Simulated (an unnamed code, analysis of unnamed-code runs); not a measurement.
# Charge state 0 of V_F (F centre) in LiF (Fm-3m), part 2 of 2

Aim: the structure, spin and electronic states of V_F (F centre) in LiF (Fm-3m) with charge 0. The model is a cell of 64 host atoms with 1 F taken out.

unnamed code; plane-wave PAW DFT, HSE06; relaxation and single points of a defect supercell.

So far: Set-up; Relaxing the atoms, HSE06.

## Step 3: Single point

Level of this step: plane-wave PAW DFT, HSE06; single point of a neutral defect supercell on the structure relaxed with HSE06 (unnamed code).

This run also reports how far each state near the gap is spread, and the spin density at the nuclei.

q0_M1.point/input.yaml reads:

```yaml
crystal:
  checkpoint: "../q0_M1.relax_smeared.run"
  host: checkpoint
basis:
  ecutwfc: 420
  xc_grid: 2
hamiltonian:
  xc: hse06
kpoints:
  mp_grid: { grid: [1, 1, 1] }
magnetization:
  spin_polarized: true
  initial_magnetization: 1
  spin_locking: { lock_magnetization: hard }
scf:
  occupations: { method: fermi_dirac, width: 0.01 }
  max_iter: 100
output:
  forces: true
  eigenvalues: true
  charged_corrections:
    epsilon: 2.05
    static_epsilon: 11.08
    defect_position: [0.25, 0.5, 0.5]
  eigenstates: { localisation: true }
  populations: true
  efg: {}
  write_density: true
  write_potential: true
  volumetric_format: npy
checkpoint:
  read: "../q0_M1.relax_smeared.run"
  write: "../q0_M1.point.run"
  compress: false
  write_wavefunctions: false
  write_every: 100000
```

Command:

```sh
dft run input.yaml --threads 4 --pin off --max-ram 11304MiB --backend cpu --events-out ev --progress --plain --runs-dir out
```

Numbers of over 12 decimals in the logs are rounded to 6 here.

Log:

```text
[...]
Warning: at least one further symmetry operation maps every atom of the structure, as the run holds it, onto an atom to within 3.35e-5 (fractional), and is not used: no operation is sought that the atoms, as the run holds them, miss by more than 2.00e-5, [...]
crystal.checkpoint: the structure is that of <dir>, a `relax` run, at its step 5: its result, under hse06 at a charge of 0 e; 63 atoms read, 0 with a starting moment; crystal.structure_sha256 for this input is
[...]
Crystal: 63 atoms, lattice volume = 538.353 Å³
Basis set: ecut = 420 eV, 10443 PW (Γ), exchange–correlation on 120×120×120 points (8 copies of the dense FFT grid, shifted against one another)
Bands: 220, of which v1, the nominal top of the filled ones, is band 157 counted from 1 (156 counted from 0)
Symmetry: 1 space group operations
[...]
k-points: 1
[...]
Stability of the state it starts from, as read at its close in the collinear treatment: not read, because the functional holds exact exchange (a hybrid, or Hartree-Fock), whose exchange loop this test does not read (fock_operator); its run was given moments
[...]
Frozen-core exchange: fock
[...]
SCF iter   2: F=-31703.034358 eV  HF=-31703.034358 eV  |F-HF|=1.31e-10  |Δ(HF+E_count)|=  4.26e-10  Δρ=3.56e-7 (↑3.56e-7 ↓3.55e-7)  dr2=7.77e-10  dr2_m=3.47e-12  M=1.000 μB ∫|m|=1.018 μB  ethr=3.69e-12 (applied; sched 1.00e-12)  ⟨swp⟩=2.0  Hψ=753  notcnv=0
SCF 1 converged in 2 iterations: F = -31703.034358 eV  dr2 = 7.77e-10
[...]
hybrid outer 1: dexx = +2.046e-11 eV, tail = 1.65e-9 eV
[...]
SCF iter   1: F=—  HF=-31703.034358 eV  |F-HF|=—  |Δ(HF+E_count)|=         —  Δρ=3.51e-7 (↑3.51e-7 ↓3.51e-7)  dr2=7.29e-10  dr2_m=3.37e-12  M=1.000 μB ∫|m|=1.018 μB  β_m=0.30  ethr=5.09e-12 (applied; sched 2.63e-12)  ⟨swp⟩=14.5  Hψ=1039  notcnv=0
SCF iter   2: F=-31703.034358 eV  HF=-31703.034358 eV  |F-HF|=6.55e-11  |Δ(HF+E_count)|=  4.00e-11  Δρ=2.31e-7 (↑2.31e-7 ↓2.30e-7)  dr2=2.56e-10  dr2_m=1.68e-12  M=1.000 μB ∫|m|=1.018 μB  ethr=3.69e-12 (applied; sched 1.00e-12)  ⟨swp⟩=2.0  Hψ=753  notcnv=0
SCF 2 converged in 2 iterations: F = -31703.034358 eV  dr2 = 2.56e-10
[...]
Magnetization: 1.0000 μB (157.0000 up, 156.0000 down)
Absolute magnetization: 1.0181 μB (∫|ρ↑−ρ↓|, with the PAW one-centre terms)
[...]
Per-site moments (μB) at R_I (Å): [(5.370366628062803e-5, 0.836869), (0.000123107, 0.838004), (0.000283593, 0.832347), [... 60 left out ...]
Free energy (F): -31703.034358 eV
[...]
Internal energy: -31703.034358 eV  (E = F + TS)
E sigma→0 (E₀):  -31703.034358 eV
Fermi energy:    7.118045 (↑ 8.107200, ↓ 3.614810) eV
[...]
--- Forces (eV/Å), atoms counted from 1 ---
  atom   1  Li     0.00026258     0.00001118     0.00012479
  atom   2  Li     0.00084999     0.00082587     0.00117911
  [... 9 atoms left out ...]
  atom  12  Li     0.00014313     0.00225051     0.00025001
  [... 6 atoms left out ...]
  atom  19  Li    -0.00008713    -0.00010788     0.00251165
  [... 4 atoms left out ...]
  atom  24  F     -0.00017715     0.00139432    -0.00135355
  atom  25  Li     0.00211568     0.00014736     0.00000474
  [... 1 atom left out ...]
  atom  27  Li     0.00006018     0.00009364    -0.00241868
  atom  28  Li    -0.00005200    -0.00211238    -0.00009600
  atom  29  F     -0.00154014    -0.00000691     0.00124723
  atom  30  F     -0.00154630     0.00127521    -0.00033200
  atom  31  F      0.00010173     0.00125798     0.00153958
  [... 24 atoms left out ...]
  atom  56  Li    -0.00214417     0.00002527     0.00017258
  [... 7 atoms left out ...]
  max |Σ_I F_I| component: 4.81e-3 eV/Å
--- PAW observables at the nuclei: V_zz in 10²¹ V/m², potentials from the cell's mean, atoms counted from 1 ---
  [... 22 lines on atoms farther from the defect left out ...]
  atom  12  Li V_zz =    -0.027265   η = 0.0018   by run symmetry: allowed
            electrostatic potential = -166.612727 V   contact ρ = 93.933268 e/Å³   contact ρ_s (e/Å³): all electrons +0.139448, valence +0.133973
  [... 12 lines on atoms farther from the defect left out ...]
  atom  19  Li V_zz =    -0.027331   η = 0.0009   by run symmetry: allowed
[...]
atom  24  F  V_zz =    -0.110073   η = 0.3382   by run symmetry: allowed
[...]
atom  25  Li V_zz =    -0.027308   η = 0.0028   by run symmetry: allowed
[...]
atom  27  Li V_zz =    -0.027236   η = 0.0014   by run symmetry: allowed
[...]
atom  28  Li V_zz =    -0.027231   η = 0.0038   by run symmetry: allowed
[...]
atom  29  F  V_zz =    -0.110290   η = 0.3397   by run symmetry: allowed
[...]
atom  30  F  V_zz =    -0.110019   η = 0.3403   by run symmetry: allowed
[...]
atom  31  F  V_zz =    -0.110336   η = 0.3359   by run symmetry: allowed
[...]
atom  56  Li V_zz =    -0.027185   η = 0.0040   by run symmetry: allowed
[...]
--- Band table (eV) ---
[...]
--- Löwdin populations: 63 sites ---
  site symbol       q [e]    m [muB]
     0     Li      2.2057     0.0011
     1     Li      2.2056     0.0013
  [... 9 atoms left out ...]
    11     Li      2.2788     0.0989
  [... 6 atoms left out ...]
    18     Li      2.2788     0.0989
  [... 4 atoms left out ...]
    23      F      7.7466     0.0087
    24     Li      2.2789     0.0989
  [... 1 atom left out ...]
    26     Li      2.2788     0.0989
    27     Li      2.2789     0.0989
    28      F      7.7466     0.0087
    29      F      7.7466     0.0087
    30      F      7.7466     0.0087
  [... 24 atoms left out ...]
    55     Li      2.2788     0.0989
  [... 7 atoms left out ...]
  spilling = 0.005930 (of n_electrons = 313.000000)
```

Wall time 72 s (4 threads of Arm Neoverse V1, shared host); peak memory 1.4 GiB; 4.6 min of CPU time.

States next to the filling edge at the first k-point, on the run's own zero (eigenstates.tsv). The participation number counts the atoms that a state is spread over, of 63; bands count from 0.

| spin | band | energy (eV) | occupation | participation | largest share on | share |
| --- | --- | --- | --- | --- | --- | --- |
| down | 150 | -1.310 | 1.00 | 21.7 | F61 | 0.07 |
| down | 151 | -1.310 | 1.00 | 21.8 | F45 | 0.07 |
| down | 152 | -1.310 | 1.00 | 17.5 | F31 | 0.07 |
| down | 153 | -1.119 | 1.00 | 32.8 | F39 | 0.04 |
| down | 154 | -1.118 | 1.00 | 32.9 | F47 | 0.04 |
| down | 155 | -1.118 | 1.00 | 32.9 | F37 | 0.04 |
| down | 156 | 8.337 | 0.00 | 11.4 | Li12 | 0.12 |
| down | 157 | 10.433 | 0.00 | 58.9 | Li12 | 0.02 |
| down | 158 | 11.880 | 0.00 | 24.7 | Li19 | 0.10 |
| down | 159 | 11.880 | 0.00 | 24.8 | Li28 | 0.08 |
| down | 160 | 11.880 | 0.00 | 24.8 | Li25 | 0.08 |
| up | 151 | -1.322 | 1.00 | 17.5 | F37 | 0.08 |
| up | 152 | -1.322 | 1.00 | 17.5 | F47 | 0.06 |
| up | 153 | -1.125 | 1.00 | 32.6 | F39 | 0.04 |
| up | 154 | -1.125 | 1.00 | 32.7 | F47 | 0.04 |
| up | 155 | -1.125 | 1.00 | 32.7 | F37 | 0.04 |
| up | 156 | 5.899 | 1.00 | 9.3 | Li12 | 0.13 |
| up | 157 | 10.315 | 0.00 | 61.1 | F38 | 0.02 |
| up | 158 | 11.423 | 0.00 | 15.9 | Li19 | 0.15 |
| up | 159 | 11.424 | 0.00 | 17.6 | Li12 | 0.10 |
| up | 160 | 11.424 | 0.00 | 17.6 | Li25 | 0.10 |
| up | 161 | 11.877 | 0.00 | 57.8 | Li18 | 0.02 |

Under HSE06 at the zone centre alone, the highest filled state is spin up, spread over 9 of 63 atoms, and the lowest empty one, 2.44 eV above it, is spin down, spread over 11 of 63 atoms.

Löwdin populations of the atoms near the centre, and their excess over far atoms of the same element, which can also hold differences between inequivalent host sites (the log counts sites from 0):

| atom | distance from the centre (Å) | electrons | excess |
| --- | --- | --- | --- |
| Li28 | 2.09 | 2.279 | 0.073 |
| Li25 | 2.09 | 2.279 | 0.073 |
| Li27 | 2.10 | 2.279 | 0.073 |
| Li19 | 2.10 | 2.279 | 0.073 |
| Li56 | 2.10 | 2.279 | 0.073 |
| Li12 | 2.10 | 2.279 | 0.073 |
| F30 | 2.89 | 7.747 | 0.002 |
| F31 | 2.89 | 7.747 | 0.002 |

The atoms' spheres hold 0.19 of the 1 μB, none over 0.02 μB.

Isotropic hyperfine couplings from the contact spin densities (Fermi contact term with core polarisation, no dipolar part), the largest:

| atom | isotope | distance from the centre (Å) | contact spin density (e/Å³) | A (MHz) |
| --- | --- | --- | --- | --- |
| F30 | 19F | 2.89 | 0.193 | 120.5 |
| F21 | 19F | 2.89 | 0.193 | 120.5 |
| F24 | 19F | 2.89 | 0.193 | 120.5 |
| F8 | 19F | 2.90 | 0.193 | 120.5 |
| F16 | 19F | 2.90 | 0.193 | 120.5 |
| F45 | 19F | 2.90 | 0.193 | 120.5 |
| F14 | 19F | 2.90 | 0.193 | 120.5 |
| F61 | 19F | 2.89 | 0.193 | 120.5 |
| F60 | 19F | 2.90 | 0.193 | 120.5 |
| F29 | 19F | 2.89 | 0.193 | 120.5 |

Spin density in the ac plane at fractional y = 0.500, through the centre, with atoms of Li and F within 0.45 Å of it.

Values in e/Å³, 12 rows by 16 columns, each cell a mean:
```
0.000 0.000 0.000 0.000 0.000 0.000 0.000 0.000 0.000 0.000 0.000 0.000 0.000 0.000 0.000 0.000
0.000 0.000 0.000 0.001 0.001 0.000 0.000 0.000 0.001 0.001 0.000 0.000 0.000 0.000 0.001 0.001
0.011 0.002 0.000 0.003 0.007 0.000 0.000 0.009 0.008 0.002 0.000 0.000 0.000 0.000 0.001 0.005
0.016 0.003 0.009 0.016 0.018 0.012 0.003 0.010 0.009 0.000 0.000 0.000 0.000 0.000 0.000 0.002
0.002 0.014 0.036 0.055 0.059 0.044 0.022 0.005 0.000 0.000 0.000 0.000 0.000 0.000 0.000 0.000
0.006 0.029 0.060 0.082 0.086 0.070 0.043 0.012 0.006 0.002 0.000 0.000 0.000 0.000 0.001 0.006
0.005 0.026 0.056 0.077 0.081 0.065 0.039 0.011 0.003 0.001 0.000 0.000 0.000 0.000 0.000 0.003
0.001 0.009 0.027 0.043 0.047 0.034 0.015 0.003 0.000 0.000 0.000 0.000 0.000 0.000 0.000 0.000
0.023 0.003 0.004 0.008 0.010 0.006 0.001 0.016 0.013 0.000 0.000 0.000 0.000 0.000 0.000 0.003
0.003 0.001 0.000 0.003 0.006 0.000 0.000 0.003 0.005 0.002 0.001 0.000 0.000 0.000 0.001 0.005
0.000 0.000 0.000 0.000 0.000 0.000 0.000 0.000 0.000 0.001 0.000 0.000 0.000 0.000 0.001 0.001
0.000 0.000 0.000 0.000 0.000 0.000 0.000 0.000 0.000 0.000 0.000 0.000 0.000 0.000 0.000 0.000
```
Columns run along a (8.1 Å), rows up along c (8.1 Å). Atoms in or near the plane, at fractional coordinates: Li at (0.00, 0.00), Li at (0.25, 0.24), F at (0.00, 0.25), F at (0.25, 0.00), Li at (0.99, 0.50), Li at (0.25, 0.76), F at (0.00, 0.75), Li at (0.50, 0.00), Li at (0.75, 0.25), F at (0.50, 0.25), F at (0.75, 0.00), Li at (0.51, 0.50), Li at (0.75, 0.75), F at (0.50, 0.75) and more.

Valence density in the ac plane at fractional y = 0.500, through the centre, with atoms of Li and F within 0.45 Å of it. It is the smooth field of the valence electrons, not physical close to the nuclei.

Ten even steps from '0' (0 e/Å³) to '9' (11 e/Å³), each cell a mean:
```
30001662000320003740002
00000110000000000110000
00000000000000000000000
10000000000100000000000
52000220002541001210014
94000440003971002620017
52000110001441000200003
00000000000000000000000
00000000000000000000000
00000000000000001110000
30000000000330004740002
50000000000440015951004
10000000000110002420001
00000000000000000000000
00000000000000000000000
21000000001220000000002
83000330003761001420016
83000440003861001520016
21000000001220000000001
00000000000000000000000
00000000000000000000000
10001331000110002420000
51002882001540015951003
```
Columns run along a (8.1 Å), rows up along c (8.1 Å). Atoms in or near the plane, at fractional coordinates: Li at (0.00, 0.00), Li at (0.25, 0.24), F at (0.00, 0.25), F at (0.25, 0.00), Li at (0.99, 0.50), Li at (0.25, 0.76), F at (0.00, 0.75), Li at (0.50, 0.00), Li at (0.75, 0.25), F at (0.50, 0.25), F at (0.75, 0.00), Li at (0.51, 0.50), Li at (0.75, 0.75), F at (0.50, 0.75) and more.

Electrostatic potential energy in the ac plane at fractional y = 0.500, through the centre, with atoms of Li and F within 0.45 Å of it. With pseudopotentials it is smooth inside the atoms' cores, unlike the true potential.

Values in eV, 12 rows by 16 columns, each cell a mean:
```
-14   0   5 -15 -23   0   4  -9 -15   0   5 -15 -22   0   4 -10
  2   6   6   3   1   5   7   4   2   6   6   4   2   5   7   4
-33  -4   2 -17 -24  -4   5 -25 -34  -6   3 -16 -23  -3   3 -26
-21   1   4  -7 -12   1   6 -14 -22   0   4  -9 -14   0   5 -15
  3   6   7   7   7   7   7   4   2   5   7   4   3   6   6   3
-21  -1   7   8   8   8   4 -14 -24  -5   3 -25 -33  -5   1 -18
-14   1   7   8   8   8   5  -8 -16  -2   5 -15 -23   0   3 -12
  3   7   7   5   4   6   7   5   3   6   6   4   3   6   7   4
-32  -4   3 -14 -20  -2   5 -24 -32  -5   3 -16 -22  -3   3 -25
-23   0   4 -12 -18  -1   6 -16 -24  -1   4 -10 -15  -1   5 -16
  3   6   7   4   1   6   6   4   2   6   7   4   2   6   6   4
-22  -3   4 -25 -33  -5   3 -16 -23  -4   4 -25 -32  -5   2 -16
```
Columns run along a (8.1 Å; values clipped at the 3rd and 97th percentile), rows up along c (8.1 Å). Atoms in or near the plane, at fractional coordinates: Li at (0.00, 0.00), Li at (0.25, 0.24), F at (0.00, 0.25), F at (0.25, 0.00), Li at (0.99, 0.50), Li at (0.25, 0.76), F at (0.00, 0.75), Li at (0.50, 0.00), Li at (0.75, 0.25), F at (0.50, 0.25), F at (0.75, 0.00), Li at (0.51, 0.50), Li at (0.75, 0.75), F at (0.50, 0.75) and more.

From the caveats of place-levels on the HSE06 run of this state at the zone centre alone, each cut to its opening words:

- charge 0 (1 μB): its only k-point is the zone centre, where a defect's energies can be off by tenths of an eV or more
- charge 0 (1 μB): flagged: stability check not made

## Step 4: Results

- charge: 0
- total moment: 1.00 μB, locked in the input
- energy gained in the first finished relaxation of this state as set up: 0.33 eV, from the randomly displaced start
- largest displacement from the ideal sites: 0.06 Å
- atoms nearest to the centre: Li 2.09, Li 2.09, Li 2.10, Li 2.10, Li 2.10, Li 2.10 Å
- highest filled state at the first k-point: spin up, spread over 9 of 63 atoms
- lowest empty state at the first k-point: 2.44 eV above it, spin down, spread over 11 of 63 atoms
- largest contact hyperfine coupling: 121 MHz (19F, F30)

What this shows: At charge 0 the cell relaxes by 0.33 eV from its start (a figure that depends in part on that start) in its first finished relaxation; after the last one (HSE06) atoms stand up to 0.06 Å from the ideal sites; at the first k-point the highest filled state is spread over 9 of 63 atoms and the lowest empty one lies 2.44 eV above it. place-levels (HSE06) holds charge 0 at 1 μB. The energy fell by 0.328 eV from the randomly displaced start; against the sites as typed, Li19 ends farthest off, by 0.06 Å, once the mean shift is taken out. What this leaves open: sampling at the zone centre alone can move energies of charged and open-shell states by tenths of an eV or more in cells of this size; the images are only 8.1 Å apart.

[Logs are printed without paths, hosts, clocks, repeated set-up lines and the standing remarks that a program may print on its own settings, such as how far it seeks lower states.]

[Hosts, paths, dates, database ids (printed as entryN), source tags and the programs' standing remarks are cut or masked in the printed files.]

[A defect's name tells the site on which it was built; relaxed atoms can leave that site.]

[For some hosts the program warned that the k-mesh of the response run may be too coarse for force constants and the static dielectric constant; such warnings are not shown here.]
